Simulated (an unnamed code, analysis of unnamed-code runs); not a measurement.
# The self-interstitial Li_i (6-fold void) in Li2ZnCl4 (Fd-3m) at charge −1, part 2 of 2

How does the lattice of Li2ZnCl4 (Fd-3m) respond to Li_i (6-fold void) at charge −1, and which states lie at the filling edge? The model is a cell of 56 host atoms with 1 Li put in.

unnamed code; plane-wave PAW DFT, PBEsol; relaxation and single points of a defect supercell at fixed charge in a uniform background.

So far: Set-up; Relaxing the atoms, PBEsol.

## (3) Single point

Level of this step: plane-wave PAW DFT, PBEsol; single point of a charged defect supercell on the structure relaxed with PBEsol; PAW set soft_1 (unnamed code).

This run also reports how far each state near the gap is spread.

qm1.point/input.yaml

```yaml
crystal:
  checkpoint: "../qm1.relax_smeared.run"
  host: checkpoint
total_charge: -1
basis:
  ecutwfc: 420
  xc_grid: 2
hamiltonian:
  xc: pbesol
  pseudopotentials: { kind: paw, paw: { folder: soft_1 }, xc_functional: pbe }
kpoints:
  mp_grid: { grid: [1, 1, 1] }
scf:
  occupations: { method: fermi_dirac, width: 0.01 }
  max_iter: 80
output:
  forces: true
  eigenvalues: true
  charged_corrections:
    epsilon: 3.24
    static_epsilon: 8.04
    defect_position: [0.5, 0.5, 0.753276]
  eigenstates: { localisation: true }
  populations: true
  band_densities: [{ bands: [v1, v1] }, { bands: [c1, c1] }]
  write_density: true
  write_potential: true
  volumetric_format: npy
  elf: true
checkpoint:
  read: "../qm1.relax_smeared.run"
  write: "../qm1.point.run"
  compress: false
  write_wavefunctions: false
  write_every: 100000
```

Launch:

```bash
$ dft run input.yaml --threads 4 --pin off --max-ram 7536MiB --backend cpu --events-out ev --progress --plain --runs-dir out
```

Numbers of over 12 decimals in the logs are rounded to 6 here.

What it wrote:

```text
[...]
crystal.checkpoint: the structure is that of <dir>, a `relax` run, at its step 13: its result, under pbesol at a charge of -1 e; 57 atoms read, 0 with a starting moment; crystal.structure_sha256 for this input is
[...]
Crystal: 57 atoms, lattice volume = 1071.315 Å³
Basis set: ecut = 420 eV, 20863 PW (Γ), exchange–correlation on 144×144×144 points (8 copies of the dense FFT grid, shifted against one another)
Bands: 243, of which v1, the nominal top of the filled ones, is band 186 counted from 1 (185 counted from 0)
Symmetry: 1 space group operations
[...]
k-points: 1
[...]
Stability of the state it starts from, as read at its close in the unpolarized treatment: not read negative (Ritz values of 1 − χ₀K, real part plus size of imaginary part, from 1.1 to 1.1, by its mixing steps under no symmetry)
[...]
SCF iter   1: F=—  HF=-63723.187649 eV  |F-HF|=—  |Δ(HF+E_count)|=         —  Δρ=7.08e-7  dr2=5.55e-9  ethr=4.71e-12  ⟨swp⟩=5.0  Hψ=594  notcnv=0
[...]
SCF iter   2: F=-63723.187649 eV  HF=-63723.187649 eV  |F-HF|=7.71e-10  |Δ(HF+E_count)|=   1.06e-9  Δρ=3.79e-7  dr2=2.08e-9  ethr=1.49e-12  ⟨swp⟩=7.0  Hψ=1206  notcnv=0
SCF 1 converged in 2 iterations: F = -63723.187649 eV  dr2 = 2.08e-9
[...]
SCF converged after 2 iterations
Free energy (F): -63723.187649 eV
[...]
Internal energy: -63723.187649 eV  (E = F + TS)
E sigma→0 (E₀):  -63723.187649 eV
Fermi energy:    6.009027 eV
[...]
--- Forces (eV/Å), atoms counted from 1 ---
  atom   1  Li    -0.00086113    -0.00101099    -0.00030433
  atom   2  Li     0.00101677    -0.00227987    -0.00134321
  [... 9 atoms left out ...]
  atom  12  Li     0.00139556     0.00122169     0.00019715
  [... 7 atoms left out ...]
  atom  20  Zn    -0.00243813     0.00189213    -0.00220448
  [... 1 atom left out ...]
  atom  22  Zn     0.00322294    -0.00422606    -0.00567299
  atom  23  Zn    -0.00455806     0.00341995    -0.00339266
  [... 2 atoms left out ...]
  atom  26  Cl     0.00131319    -0.00127466    -0.00019552
  [... 2 atoms left out ...]
  atom  29  Cl     0.00077953     0.00010029    -0.00504889
  [... 18 atoms left out ...]
  atom  48  Cl     0.00229941     0.00134758    -0.00714997
  [... 2 atoms left out ...]
  atom  51  Cl    -0.00335818     0.00327280     0.00079162
  [... 5 atoms left out ...]
  atom  57  Li     0.00088536    -0.00291728    -0.00232238
  max |Σ_I F_I| component: 6.79e-6 eV/Å
--- Charged-cell corrections in eV (Makov–Payne, q = -1.000 e, ε = 3.240 of the electrons, 8.040 with the ions) ---
[...]
E_corr1          = +0.616182  (monopole, q²α_M/2εL)
  F Makov-Payne    = n/a  (the rows are of the electrons' constant alone; dft place-levels tells what screens the charge)
[...]
--- Band table (eV) ---
[...]
--- Löwdin populations: 57 sites ---
  site symbol       q [e]
     0     Li      2.3460
     1     Li      2.3592
  [... 9 atoms left out ...]
    11     Li      2.3460
  [... 7 atoms left out ...]
    19     Zn     11.5311
  [... 1 atom left out ...]
    21     Zn     10.6098
    22     Zn     10.6098
  [... 2 atoms left out ...]
    25     Cl      7.5935
  [... 2 atoms left out ...]
    28     Cl      7.6333
  [... 18 atoms left out ...]
    47     Cl      7.6333
  [... 2 atoms left out ...]
    50     Cl      7.5935
  [... 5 atoms left out ...]
    56     Li      2.4354
  spilling = 0.007045 (of n_electrons = 372.000000)
--- Band densities, each state counted as filled ---
  window                                       electrons  max residual (eV)  cut levels
  bands: [v1, v1]                               2.000000             1.8e-9           0
  bands: [c1, c1]                               2.000000             7.2e-6           0
```

It took 5.7 s on 4 threads of Arm Neoverse V1, shared host; peak memory 1.1 GiB.

States next to the filling edge at the first k-point, on the run's own zero (eigenstates.tsv). The participation number counts the atoms that a state is spread over, of 57; bands count from 0.

| spin | band | energy (eV) | occupation | participation | largest share on | share |
| --- | --- | --- | --- | --- | --- | --- |
| both | 180 | 2.117 | 2.00 | 12.5 | Cl38 | 0.18 |
| both | 181 | 2.204 | 2.00 | 8.8 | Cl38 | 0.22 |
| both | 182 | 2.309 | 2.00 | 17.1 | Cl43 | 0.13 |
| both | 183 | 2.310 | 2.00 | 22.0 | Cl48 | 0.09 |
| both | 184 | 2.348 | 2.00 | 19.8 | Cl38 | 0.10 |
| both | 185 | 5.663 | 2.00 | 4.7 | Zn20 | 0.43 |
| both | 186 | 6.355 | 0.00 | 19.1 | Zn22 | 0.10 |
| both | 187 | 7.462 | 0.00 | 18.2 | Zn17 | 0.11 |
| both | 188 | 8.013 | 0.00 | 16.7 | Zn21 | 0.11 |
| both | 189 | 8.016 | 0.00 | 8.6 | Zn22 | 0.22 |
| both | 190 | 8.043 | 0.00 | 8.9 | Zn24 | 0.21 |

Under PBEsol at the zone centre alone, the highest filled state is spread over 5 of 57 atoms, and the lowest empty one, 0.69 eV above it, is spread over 19 of 57 atoms.

Valence electrons by atom (Löwdin), nearest atoms first, with the excess over far atoms of the same element, which can also hold differences between inequivalent host sites (the log counts sites from 0):

| atom | distance from the centre (Å) | electrons | excess |
| --- | --- | --- | --- |
| Li57 | 0.41 | 2.435 | 0.079 |
| Cl26 | 2.16 | 7.593 | -0.006 |
| Cl51 | 2.16 | 7.593 | -0.006 |
| Cl29 | 2.40 | 7.633 | 0.034 |
| Cl48 | 2.40 | 7.633 | 0.034 |
| Li1 | 2.61 | 2.346 | -0.011 |
| Li12 | 2.61 | 2.346 | -0.011 |
| Zn20 | 2.86 | 11.531 | 0.894 |

Smooth density of the highest filled band in the ac plane at fractional y = 0.500, through the centre, with atoms of Zn and Li within 0.45 Å of it.

Ten steps, logarithmic in the rise over the least value, from '0' (0.00 Å⁻³) to '9' (0.17 Å⁻³), each cell a mean:
```
00000000135789889864210000000
00000000124678998753100000000
00000000012467877542000000000
00000000001245654310000000000
00000000000011431100000000000
00000000000002430000000000000
00000000000000110000000000000
00000000000000000000000000000
11000000000000000000000000001
22100000000000000000000000122
22210000000000000000000001222
42321000000000000000000001223
32321000000000000000000001222
23210000000000000000000000223
22100000000000000000000000012
10000000000000000000000000000
00000000000000000000000000000
00000000000000000000000000000
00000000000001211000000000000
00000000000123443200000000000
00000000001356665420000000000
00000000013577667642000000000
00000000125787877864200000000
00000000135787988874210000000
```
Columns run along a (10.2 Å), rows up along c (10.2 Å). Atoms in or near the plane, at fractional coordinates: Zn at (0.00, 0.50), Zn at (0.50, 0.03), Li at (0.50, 0.79).

Smooth density of the lowest empty band in the ac plane at fractional y = 0.500, through the centre, with atoms of Zn and Li within 0.45 Å of it.

Ten steps, logarithmic in the rise over the least value, from '0' (0.00 × 1e-2 Å⁻³) to '9' (1.44 × 1e-2 Å⁻³), each cell a mean:
```
99987521002466566531001367999
99986310001356666421001257899
88764100000245554310000025788
66531000000123543100000002466
43210000100000420000100000134
22100011100012542100111000012
11011111000134554200011111011
00001111000256665410001111000
00001111002578887641001110000
11000111125789999864211100001
11100011246899999875321100011
21100012357899999976421100011
11100012356899999876421100011
01000011236789999875211000000
00000110013678888752100100000
00001110001356666420001111000
00111111000023443100001111100
11111111100001111000011110111
32100001110000000000111000123
54310000110000110000100000245
77642000000123332100000003567
88875200001244334320000136788
99986420002454544531001357899
99987531002455765541001367999
```
Columns run along a (10.2 Å), rows up along c (10.2 Å). Atoms in or near the plane, at fractional coordinates: Zn at (0.00, 0.50), Zn at (0.50, 0.03), Li at (0.50, 0.79).

ELF in the ac plane at fractional y = 0.500, through the centre, with atoms of Zn and Li within 0.45 Å of it. It is the smooth field of the valence electrons, not physical close to the nuclei.

Ten even steps from '_' (0.00) to '@' (0.92), each cell a mean:
```
____........________..----::....::--::__________......____
__..==++++==..______..::--========--..________::++**++--__
__::**%%%%++::____......::::::::::......______--##%%##==..
__::**####++..____..::..____--::__....::..____::**####==..
__..--====::______....____==@@%%..__....______..--==--::__
__________________________::%%**__________________________
____________________..::..________......__________________
____::----..____..--++**++::__..--++**==::______::----..__
__..--==++--____..++####**--__..==##%%##==____..==++==::..
....::--==::____..++####++::__..--**##**--____..--==--....
__..........______::----::..____..------..______..::....__
____....__________________________________________....____
____......________........________......__________......__
......::--::____..--++++==..____::++**++::____..::--::....
....::==++--..__..++%%%%**::__..==##%%##--____::==++--::..
__..--==++--..__..==####**::__..==**##**--____::==++==::..
____..::::..______..----::..____..----::..______::::::..__
__________________________________________________________
____......______________________________________......____
__..==**++--______..............__........____..==**++--__
__::**%%%%++..____..........::............____--##%%##==..
__::++####++..______....................______--**##**==..
__..::----::________..::..______..::::________..--==--..__
____________________::::::______..::::..__________________
```
Columns run along a (10.2 Å), rows up along c (10.2 Å). Atoms in or near the plane, at fractional coordinates: Zn at (0.00, 0.50), Zn at (0.50, 0.03), Li at (0.50, 0.79).

From the caveats of place-levels on the PBEsol run of this state at the zone centre alone, each cut to its opening words:

- charge −1: its only k-point is the zone centre, where a defect's energies can be off by tenths of an eV or more
- charge −1: its alignment with the host at atomic sites is doubtful: the mean over the far sites moves by +0.0895 eV from their farther parts to their nearer, more than [...]
- charge −1: its displacements don't fall off away from the defect: farther atoms stand 0.028 Å off the host's places

## (4) What came out

```json
{
 "charge": "−1",
 "total moment": "none, the run has no spin polarisation",
 "energy gained in the first finished relaxation of this state as set up": "1.77 eV, from the start as set up",
 "largest displacement from the places given at the start": "0.49 Å",
 "neighbours of Li57": "Cl 2.28, Cl 2.28, Cl 2.43, Cl 2.43, Zn 2.45, Li 2.86, Li 2.86 Å",
 "correction by place-levels, image charge and alignment (PBEsol)": "0.10 eV",
 "highest filled state at the first k-point": "spread over 5 of 57 atoms",
 "lowest empty state at the first k-point": "0.69 eV above it, spread over 19 of 57 atoms"
}
```

**Reading.** At charge −1 the cell relaxes by 1.77 eV from its start (a figure that depends in part on that start) in its first finished relaxation; after the last one (PBEsol) atoms stand up to 0.49 Å from the places given at the start; at the first k-point the highest filled state is spread over 5 of 57 atoms and the lowest empty one lies 0.69 eV above it. place-levels (PBEsol) holds charge −1 at 0 μB (lowest) and 2 μB (0.40 eV over the lowest), and puts (0/−1) at 3.81 eV above the valence top, with a gap of 4.19 eV. The energy fell by 1.765 eV from the randomly displaced start; against the sites as typed, Cl29 ends farthest off, by 0.49 Å, once the mean shift is taken out. Against a neutral run at the same places, place-levels reads the difference in charge as narrow (1.68 Å where it is widest against the cell, wide from 1.77 Å); the carrier so read can be that of either run. What this leaves open: sampling at the zone centre alone can move energies of charged and open-shell states by tenths of an eV or more in cells of this size; PBEsol makes the gap too small and tends to spread out bound carriers.

[Logs are printed without paths, hosts, clocks, repeated set-up lines and the standing remarks that a program may print on its own settings, such as how far it seeks lower states.]

[Hosts, paths, dates, database ids (printed as entryN), source tags and the programs' standing remarks are cut or masked in the printed files.]

[A defect's name tells the site on which it was built; relaxed atoms can leave that site.]

[For some hosts the program warned that the k-mesh of the response run may be too coarse for force constants and the static dielectric constant; such warnings are not shown here.]
